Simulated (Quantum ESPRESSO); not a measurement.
# Monolayer CaHBr: surface electronic structure

Wanted: the bands by layer, the work function or ionisation potential, and valence spectra of monolayer CaHBr.

Program: Quantum ESPRESSO 7.5. Level of theory: DFT, PBEsol, plane waves, ultrasoft GBRV pseudopotentials, scalar-relativistic, in the first sound run; inputs show where later runs differ. Results are calculated unless marked as measured.

Report form: the programs' logs are mostly left out.

### 1. The starting structure

It takes space group P4/nmm (No. 129, tetragonal). Conventional cell: a = 3.858 Å, b = 3.858 Å, c = 7.911 Å, α = 90.00°, β = 90.00°, γ = 90.00°. Br has 5 Ca at 3.11 to 3.72 Å and 4 H at 3.25 Å nearest. Ca has 4 H at 2.22 Å and 5 Br at 3.11 to 3.72 Å and 4 Ca at 3.51 Å nearest. Nearest to H lie 4 Ca at 2.22 Å. Farther neighbours and most contacts between anions are not listed.

### 2. The crystal that the slab is cut from

The crystal itself, as given and without relaxation, is the reference for what the surface changes.

Input file scf.in:

```
&control
  calculation = 'scf'
  prefix = 'pes'
  outdir = './tmp'
  pseudo_dir = './pp'
  tprnfor = .true.
  tstress = .true.
/
&system
  ibrav = 0
  nat = 6
  ntyp = 3
  ecutwfc = 40.0
  ecutrho = 200.0
  occupations = 'smearing'
  nbnd = 22
  smearing = 'fd'
  degauss = 0.00147
/
&electrons
  conv_thr = 3.6e-08
  mixing_beta = 0.5
  electron_maxstep = 120
/
ATOMIC_SPECIES
Br 79.9040 br_pbesol_v1.4.uspp.F.UPF
Ca 40.0780 ca_pbesol_v1.uspp.F.UPF
H 1.0080 h_pbesol_v1.4.uspp.F.UPF
CELL_PARAMETERS angstrom
 3.858000000 0.000000000 0.000000000
 0.000000000 3.858000000 0.000000000
 0.000000000 0.000000000 7.911000000
ATOMIC_POSITIONS crystal
Br 0.500000000 0.000000000 0.330000000
Br 0.000000000 0.500000000 0.670000000
Ca 0.500000000 0.000000000 0.860000000
Ca 0.000000000 0.500000000 0.140000000
H 0.500000000 0.500000000 0.000000000
H 0.000000000 0.000000000 0.000000000
K_POINTS automatic
6 6 4 0 0 0
```

Started as:

```sh
> OMP_NUM_THREADS=1 mpirun -n 4 pw.x -nk 4 -in scf.in > scf.out
```

The job ended after 16 s (4 MPI ranks of Arm Neoverse V2, shared host; 65 s of CPU time).

Numbers from this step:

- free energy: -3178.2993 eV
- Fermi energy: 5.127 eV
- pressure: -0.735 GPa
- gap on the k-mesh: 3.567 eV

At this level the gap is 3.57 eV on the k-mesh of the self-consistent run, which can miss the band edges.

### 3. Relaxing the atoms

System of this step: CaHBr. The cell holds 6 atoms: 2 Br, 2 Ca and 2 H. Its edges and angles: a = 3.858 Å, b = 3.858 Å, c = 20.221 Å, α = 90.0°, β = 90.0°, γ = 90.0°. It derives from CaHBr. How the cell was made: sheets cut from a layered crystal; 1 sheet. Regions: L1, 1 atom (1 Br); L2, 1 atom (1 Ca); L3, 2 atoms (2 H); in, 1 atom (1 Ca); rest, 1 atom (1 Br). Vacuum lies along c.

The cut or typed positions aren't at rest, and spectra shift with geometry, so the relaxation comes first. A dispersion term is on.

Input file relax.in:

```
&control
  calculation = 'vc-relax'
  prefix = 'pes'
  outdir = './tmp'
  pseudo_dir = './pp'
  tprnfor = .true.
  nstep = 45
  forc_conv_thr = 0.00117
/
&system
  ibrav = 0
  nat = 6
  ntyp = 3
  ecutwfc = 40.0
  ecutrho = 200.0
  occupations = 'smearing'
  nbnd = 26
  smearing = 'fd'
  degauss = 0.00147
  vdw_corr = 'dft-d3'
  dftd3_version = 4
/
&electrons
  conv_thr = 3.6e-08
  mixing_beta = 0.3
  electron_maxstep = 120
  mixing_mode = 'local-TF'
/
&ions
/
&cell
  cell_dofree = '2Dxy'
/
ATOMIC_SPECIES
Br 79.9040 br_pbesol_v1.4.uspp.F.UPF
Ca 40.0780 ca_pbesol_v1.uspp.F.UPF
H 1.0080 h_pbesol_v1.4.uspp.F.UPF
CELL_PARAMETERS angstrom
 3.858000000 0.000000000 0.000000000
 0.000000000 3.858000000 0.000000000
 0.000000000 0.000000000 20.221260000
ATOMIC_POSITIONS crystal
Br 0.500000000 0.000000000 0.629103231
Ca 0.000000000 0.500000000 0.554771068
H 0.500000000 0.500000000 0.500000000
H 0.000000000 0.000000000 0.500000000
Ca 0.500000000 0.000000000 0.445228932
Br 0.000000000 0.500000000 0.370896769
K_POINTS automatic
6 6 1 0 0 0
```

Started as:

```sh
> OMP_NUM_THREADS=1 mpirun -n 4 pw.x -nk 4 -in relax.in > relax.out
```

Elapsed: 7 min, on 4 MPI ranks.

Step by step:

```tsv
step	energy less that of the first step (eV)	largest force (eV/Å)	volume (Å³)
1	0.0000	1.0403	300.98
2	-0.0607	0.8821	299.97
3	-0.1175	0.7013	298.70
4	-0.1819	0.4275	296.48
5	-0.2279	0.0499	292.55
6	-0.2311	0.0987	291.26
7	-0.2350	0.1318	289.44
8	-0.2393	0.1433	287.44
9	-0.2446	0.1306	284.47
10	-0.2466	0.0968	282.90
11	-0.2473	0.0747	282.74
12	-0.2482	0.0872	282.71
13	-0.2494	0.0961	282.63
14	-0.2510	0.0901	282.39
15	-0.2525	0.0516	281.87
16	-0.2528	0.0236	281.67
17	-0.2519	0.0235	281.67
```

```tsv
cell as run	before	after	change
a (Å)	3.858	3.732	-3.3 %
b (Å)	3.858	3.732	-3.3 %
```

The atoms that moved most (Å, along periodic axes as changes of fractional coordinates times the final cell, across vacuum about the mean position):

```tsv
atom	dx	dy	dz	length
Ca2	0.000	0.000	0.166	0.166
Ca5	0.000	0.000	-0.166	0.166
Br1	0.000	0.000	0.011	0.011
Br6	0.000	0.000	-0.011	0.011
```

The relaxed structure:

```xyz
6
Lattice="3.7322 0.0000 0.0000 0.0000 3.7322 0.0000 0.0000 0.0000 20.2213" Properties=species:S:1:pos:R:3
Br    1.8661    0.0000   12.7321
Ca    0.0000    1.8661   11.3843
H     1.8661    1.8661   10.1106
H     0.0000    0.0000   10.1106
Ca    1.8661    0.0000    8.8369
Br    0.0000    1.8661    7.4892
```

Numbers from this step:

```
free energy       : -3179.3634 eV
Fermi energy      : -0.08565 eV
pressure          : -0.019 GPa
gap on the k-mesh : 4.103 eV
```

The relaxation ends with a largest force of 0.023 eV/Å.

### 4. Self-consistent run

The self-consistent run comes first.

Input file scf.in:

```
&control
  calculation = 'scf'
  prefix = 'pes'
  outdir = './tmp'
  pseudo_dir = './pp'
  tprnfor = .true.
/
&system
  ibrav = 0
  nat = 6
  ntyp = 3
  ecutwfc = 40.0
  ecutrho = 200.0
  occupations = 'smearing'
  nbnd = 26
  smearing = 'fd'
  degauss = 0.00147
/
&electrons
  conv_thr = 3.6e-08
  mixing_beta = 0.3
  electron_maxstep = 120
  mixing_mode = 'local-TF'
/
ATOMIC_SPECIES
Br 79.9040 br_pbesol_v1.4.uspp.F.UPF
Ca 40.0780 ca_pbesol_v1.uspp.F.UPF
H 1.0080 h_pbesol_v1.4.uspp.F.UPF
CELL_PARAMETERS angstrom
 3.732187340 0.000000000 0.000000000
 0.000000000 3.732187340 0.000000000
 0.000000000 0.000000000 20.221260000
ATOMIC_POSITIONS crystal
Br 0.500000000 0.000000000 0.629639580
Ca 0.000000000 0.500000000 0.562987530
H 0.500000000 0.500000000 0.500000000
H 0.000000000 0.000000000 0.500000000
Ca 0.500000000 0.000000000 0.437012470
Br 0.000000000 0.500000000 0.370360420
K_POINTS automatic
8 8 1 0 0 0
```

Started as:

```sh
> OMP_NUM_THREADS=1 mpirun -n 4 pw.x -nk 4 -in scf.in > scf.out
```

Run time: 32 s. Hardware: 4 MPI ranks.

Numbers from this step:

```yaml
free_energy: -3178.4693 eV
fermi_energy: -0.08536 eV
gap_on_the_k_mesh: 4.094 eV
```

### 5. Planar potential and vacuum level

pp.x writes the bare plus Hartree potential and average.x takes its planar mean, whose flat part in the vacuum is the vacuum level.

Input file pp.in:

```
&inputpp
  prefix = 'pes'
  outdir = './tmp'
  filplot = 'v.dat'
  plot_num = 11
/
```

Input file average.in:

```
1
v.dat
1.0
400
3
3.779
```

Started as:

```sh
> OMP_NUM_THREADS=1 pp.x -in pp.in > pp.out
> OMP_NUM_THREADS=1 average.x < average.in > average.out
```

Run time: 2.2 s. Hardware: 1 MPI rank.

Numbers from this step:

```yaml
ionisation_potential_upper_face: 6.787 eV
upper_vacuum_level_less_the_lowest_empty_level_kohn_sham_affinity: 2.693 eV
ionisation_potential_lower_face: 6.787 eV
```

The planar mean, electrostatic potential oscillates, so the rows of the table below give means over windows of 1 Å about each position, cut where the curve ends. Its maxima inside the range that stand out by 2 % of the span (Å: eV): 7.5: 7.55, 9.8: 1.48, 10.5: 1.48, 12.7: 7.55. Its minima: 6.9: 1.14, 8.8: -7.74, 10.1: 0.995, 11.4: -7.74, 13.3: 1.14.

From the valence-band maximum. Planar mean, electrostatic potential against z; means over each step:

```tsv
z (Å)	planar mean, electrostatic potential (eV)
0	6.79
1	6.79
2	6.79
3	6.79
4	6.79
5	6.76
6	6.22
7	3.92
8	-0.551
9	-5.34
10	1.17
11	-3.63
12	-3.41
13	4.36
14	5.65
15	6.74
16	6.78
17	6.79
18	6.79
19	6.79
20	6.79
```

### 6. Projected DOS and spectra

projwfc.x splits the states by atom and shell, which the spectra need, since each shell has its own cross section.

Input file projwfc.in:

```
&projwfc
  prefix = 'pes'
  outdir = './tmp'
  filpdos = 'pes'
  ngauss = 0
  degauss = 0.00882
  DeltaE = 0.05
  Emin = -30.09
  Emax = 11.91
/
```

Started as:

```sh
> OMP_NUM_THREADS=1 mpirun -n 4 projwfc.x -in projwfc.in > projwfc.out
```

Run time: 1.2 s. Hardware: 4 MPI ranks.

Numbers from this step:

```
zero of energy                                 : valence-band maximum
gap from the DOS mesh                          : 4.094 eV
share of occupied states in no projected shell : 0.0022 of the occupied states in the window
```

The DOS has structure finer than the step of the table below, so its rows give means over 2 eV, whole bins alone (the curve runs from -21.4 to 6.18 eV). Peaks (eV: height): total -19.4: 40.0, -13.2: 11.3, -1.7: 9.82, 4.9: 9.49; Br 4p -1.7: 7.98, -1.1: 6.65, -0.7: 4.9; H 1s -3.2: 0.657, -1.7: 0.618, -0.4: 2.61; Ca 3d -0.5: 1.34, 4.9: 7.63, 5.8: 5.23; Ca 4s -13.4: 0.543, -3.2: 0.626, -2.7: 0.425, 5.8: 0.435.

* holds the states left over by the projection beside any projected weight of its own. DOS against E, zero at the valence-band maximum; means over each step; 7 of 8 lines; values in states/eV/cell:

```tsv
E (eV)	total	Br 4p	H 1s	Ca 3d	Ca 4s	Ca 4p/3d*	Br 4s
-20	6.00	0.0186	0.0302	0.0154	0.0105	0	0.0117
-18	2.1e-4	0	0	0	0	0	0
-16	0	0	0	0	0	0	0
-14	1.97	0.00216	0.00137	0.0934	0.0923	0.0193	1.75
-12	0.0361	3.4e-5	1.7e-5	0.00258	1.8e-4	1.9e-4	0.0331
-10	0	0	0	0	0	0	0
-8	0	0	0	0	0	0	0
-6	0	0	0	0	0	0	0
-4	0.662	0.268	0.167	0.0586	0.147	0.00870	0.0127
-2	4.70	3.78	0.278	0.423	0.138	0.0613	0.0169
0	2.64	1.32	0.797	0.468	0.0215	0.0258	0.00317
2	0	0	0	0	0	0	0
4	1.62	0.0941	0.00383	1.31	0.0694	0.121	0.0160
```

Simulated valence spectra by photon energy, shown to 13 eV, since a deeper line would dwarf them at some energies; the 100 % can be that line's tail at the edge; this run's widths, added to any smearing of the DOS itself: Gaussian 0.15 eV, Lorentzian 0.1 eV plus 0.03 an eV of depth. Table of intensity by binding energy, zero at the valence-band maximum; values in % of the maximum within 13 eV:

```tsv
binding energy (eV)	21.2 eV	40.8 eV	250 eV	1486.7 eV	8047.8 eV
-1.0	0.964	1.14	1.08	0.872	0.700
-0.5	2.04	2.62	1.96	1.56	1.24
0.0	19.0	33.6	13.5	7.34	5.63
0.5	78.3	98.3	64.5	53.8	42.6
1.0	65.1	60.2	63.9	63.2	50.4
1.5	70.2	63.4	70.3	70.2	56.4
2.0	68.7	60.2	68.9	69.3	55.6
2.5	39.5	33.0	40.5	41.2	33.1
3.0	26.6	26.6	26.4	25.2	21.0
3.5	10.4	11.4	9.97	9.02	8.30
4.0	1.98	2.07	2.28	1.99	1.77
4.5	0.856	0.915	1.25	1.01	0.877
5.0	0.533	0.600	0.977	0.732	0.645
5.5	0.374	0.451	0.861	0.604	0.548
6.0	0.279	0.368	0.813	0.541	0.507
6.5	0.218	0.318	0.803	0.514	0.500
7.0	0.175	0.288	0.821	0.510	0.517
7.5	0.144	0.272	0.859	0.526	0.556
8.0	0.121	0.266	0.919	0.559	0.619
8.5	0.103	0.269	1.00	0.612	0.712
9.0	0.0889	0.281	1.11	0.691	0.846
9.5	0.0775	0.305	1.26	0.804	1.04
10.0	0.0681	0.343	1.46	0.971	1.33
10.5	0.0604	0.405	1.76	1.23	1.80
11.0	0.0540	0.510	2.21	1.66	2.61
11.5	-	0.708	3.03	2.48	4.18
12.0	-	1.17	4.80	4.39	7.91
12.5	-	2.74	10.6	10.9	20.9
```

Maxima picked by a test of local sharpness, so broad peaks and shoulders can be missing; peaks within 0.45 eV of a curve's cut are left out. Valence peaks, by row:

```tsv
photon energy (eV)	binding energy (eV)	height (% of the maximum within 13 eV)	main shell	its share (%)
21.2	1.748	100	Br 4p	83.41
21.2	1.098	74.15	Br 4p	85.85
21.2	0.6481	80.12	Br 4p	61.98
40.8	19.45	97.12	Ca 3p	97.85
40.8	13.25	19.05	Ca 3d	56.76
40.8	3.098	26.85	Ca 3d	48.43
40.8	1.748	89.72	Br 4p	49.91
40.8	1.098	63.03	Br 4p	54.23
40.8	0.5481	100	Ca 3d	59.99
250	19.45	606.9	Ca 3p	99.77
250	13.3	72.28	Br 4s	92.15
250	1.748	100	Br 4p	87.66
250	1.148	75.15	Br 4p	89.69
250	0.6981	69.66	Br 4p	77.05
1487	19.45	220	Ca 3p	99.46
1487	13.3	81.55	Br 4s	98.11
1487	1.748	100	Br 4p	98.52
1487	1.148	76.76	Br 4p	98.67
1487	0.6981	61.55	Br 4p	98.01
8048	19.45	72.64	Ca 3p	97.7
8048	13.3	162.8	Br 4s	99.39
8048	1.748	79.93	Br 4p	98.15
8048	1.148	61.37	Br 4p	98.3
8048	0.6981	48.75	Br 4p	98.54
```

Shapes are the site's partial DOS without matrix elements, which overweights lines from ligand s bands. Table of intensity by emission energy less the core level's binding energy, zero at the valence-band maximum; read off at these points; values in % of the unpolarised maximum:

```tsv
emission energy less the core level's binding energy (eV)	Br K-beta valence	Br K-beta valence, E along x	Br K-beta valence, E along y	Br K-beta valence, E along z	Br L3-N1
-21.0	0.768	0.808	0.808	0.688	1.27
-20.0	0.964	1.03	1.03	0.830	1.93
-19.0	1.05	1.12	1.12	0.902	2.47
-18.0	1.01	1.05	1.05	0.910	3.07
-17.0	1.02	1.05	1.05	0.962	4.72
-16.0	1.11	1.14	1.14	1.06	8.63
-15.0	1.26	1.29	1.29	1.21	20.5
-14.0	1.47	1.50	1.50	1.41	65.2
-13.0	1.72	1.76	1.76	1.65	92.7
-12.0	2.04	2.08	2.08	1.96	33.2
-11.0	2.47	2.52	2.52	2.38	12.0
-10.0	3.09	3.15	3.15	2.96	5.93
-9.0	3.98	4.07	4.07	3.79	3.52
-8.0	5.32	5.47	5.47	5.03	2.34
-7.0	7.50	7.76	7.76	7.00	1.68
-6.0	11.4	11.8	11.8	10.4	1.31
-5.0	19.0	20.0	20.0	17.0	1.15
-4.0	35.5	37.9	37.9	30.7	1.46
-3.0	65.4	69.9	69.9	56.6	1.75
-2.0	95.4	96.0	96.0	94.4	1.60
-1.6	99.9	98.1	98.1	103	1.57
-1.5	99.9	97.8	97.8	104	1.54
-1.4	99.5	97.0	97.0	105	1.51
-1.0	93.8	90.2	90.2	101	1.29
0.0	60.7	56.2	56.2	70.0	0.713
1.0	31.1	28.5	28.5	36.2	0.436
```

Sums over each group's atoms; left-over states aren't shared out by site. Site centres, by row:

```tsv
group	element	shell	occupied states	centre of occupied part (eV)	centre up to the window's top (eV)
layer 1	Br	4s	1.832	-13.13	-12.35
layer 1	Br	4p	5.392	-1.66	-1.404
layer 2	Ca	4s	0.4101	-5.541	-1.236
layer 2	Ca	3p	5.91	-19.45	-19.45
layer 2	Ca	3d	1.061	-2.6	3.503
layer 3	H	1s	2.548	-1.634	-1.477
inner group	Ca	4s	0.4101	-5.541	-1.236
inner group	Ca	3p	5.91	-19.45	-19.45
inner group	Ca	3d	1.061	-2.6	3.503
other layers	Br	4s	1.832	-13.13	-12.35
other layers	Br	4p	5.392	-1.66	-1.404
```

The spectra weight each projected shell by its atomic cross section (Dirac–Hartree–Slater) and angular factor, for unpolarised light with the analyser at 45° from the beam. Broadening, on top of any smearing of the DOS itself: a Gaussian of 0.15 eV and a Lorentzian of 0.1 eV plus 0.03 times the binding energy (full widths). Each atom is damped by exp[−depth/(λ cos θ)], θ = 30° from the normal, λ from the universal curve. Curves are cut 10 eV under the photon energy, above any shell that the free atom's threshold puts out of reach, or at the lower edge of the window: 11.2 eV at 21.2 eV, 21.4 eV at 40.8 eV, 21.4 eV at 250 eV, 21.4 eV at 1486.7 eV and 21.4 eV at 8047.8 eV. A star in tables and legends marks shells that hold the states left over by the projection (0.2 % of the filled ones), a stand-in for orbitals that the files don't project on. Dipole terms alone, which is rough above 3 keV; no background, satellites or final-state effects.

Share of each shell in the spectrum's area (%), by photon energy:

```tsv
shell	21.2 eV	40.8 eV	250 eV	1486.7 eV	8047.8 eV
Br 4s	0.0	2.3	6.8	15.5	41.7
Br 4p	74.4	23.8	16.0	33.7	35.9
Ca 3p	0.0	33.7	73.6	50.0	21.6
Ca 3d	16.1	33.9	3.1	0.3	0.0
H 1s	9.4	5.9	0.2	0.0	0.0
```

Cross sections used, in Mb an electron:

```tsv
shell	21.2 eV	40.8 eV	250 eV	1486.7 eV	8047.8 eV
Br 4s	-	0.062	0.023	0.0013	3.9e-5
Br 4p	3.2	0.20	0.016	8.7e-4	9.9e-6
Ca 3p	-	0.31	0.076	0.0011	5.2e-6
Ca 3d	3.3	1.6	0.016	3.2e-5	2.4e-8
H 1s	1.9	0.29	0.0011	3.0e-6	9.6e-9
```

(Continued in part 2 of 2.)

[Logs are printed without paths, hosts, clocks, repeated set-up lines and the standing remarks that a program may print on its own settings, such as how far it seeks lower states.]

[Hosts, paths, dates, database ids (printed as entryN), source tags and the programs' standing remarks are cut or masked in the printed files.]

[Maps of the electrostatic potential energy from the unnamed code leave out the sawtooth potential of an applied field or a dipole correction, so their vacuum need not be flat; work functions include it.]
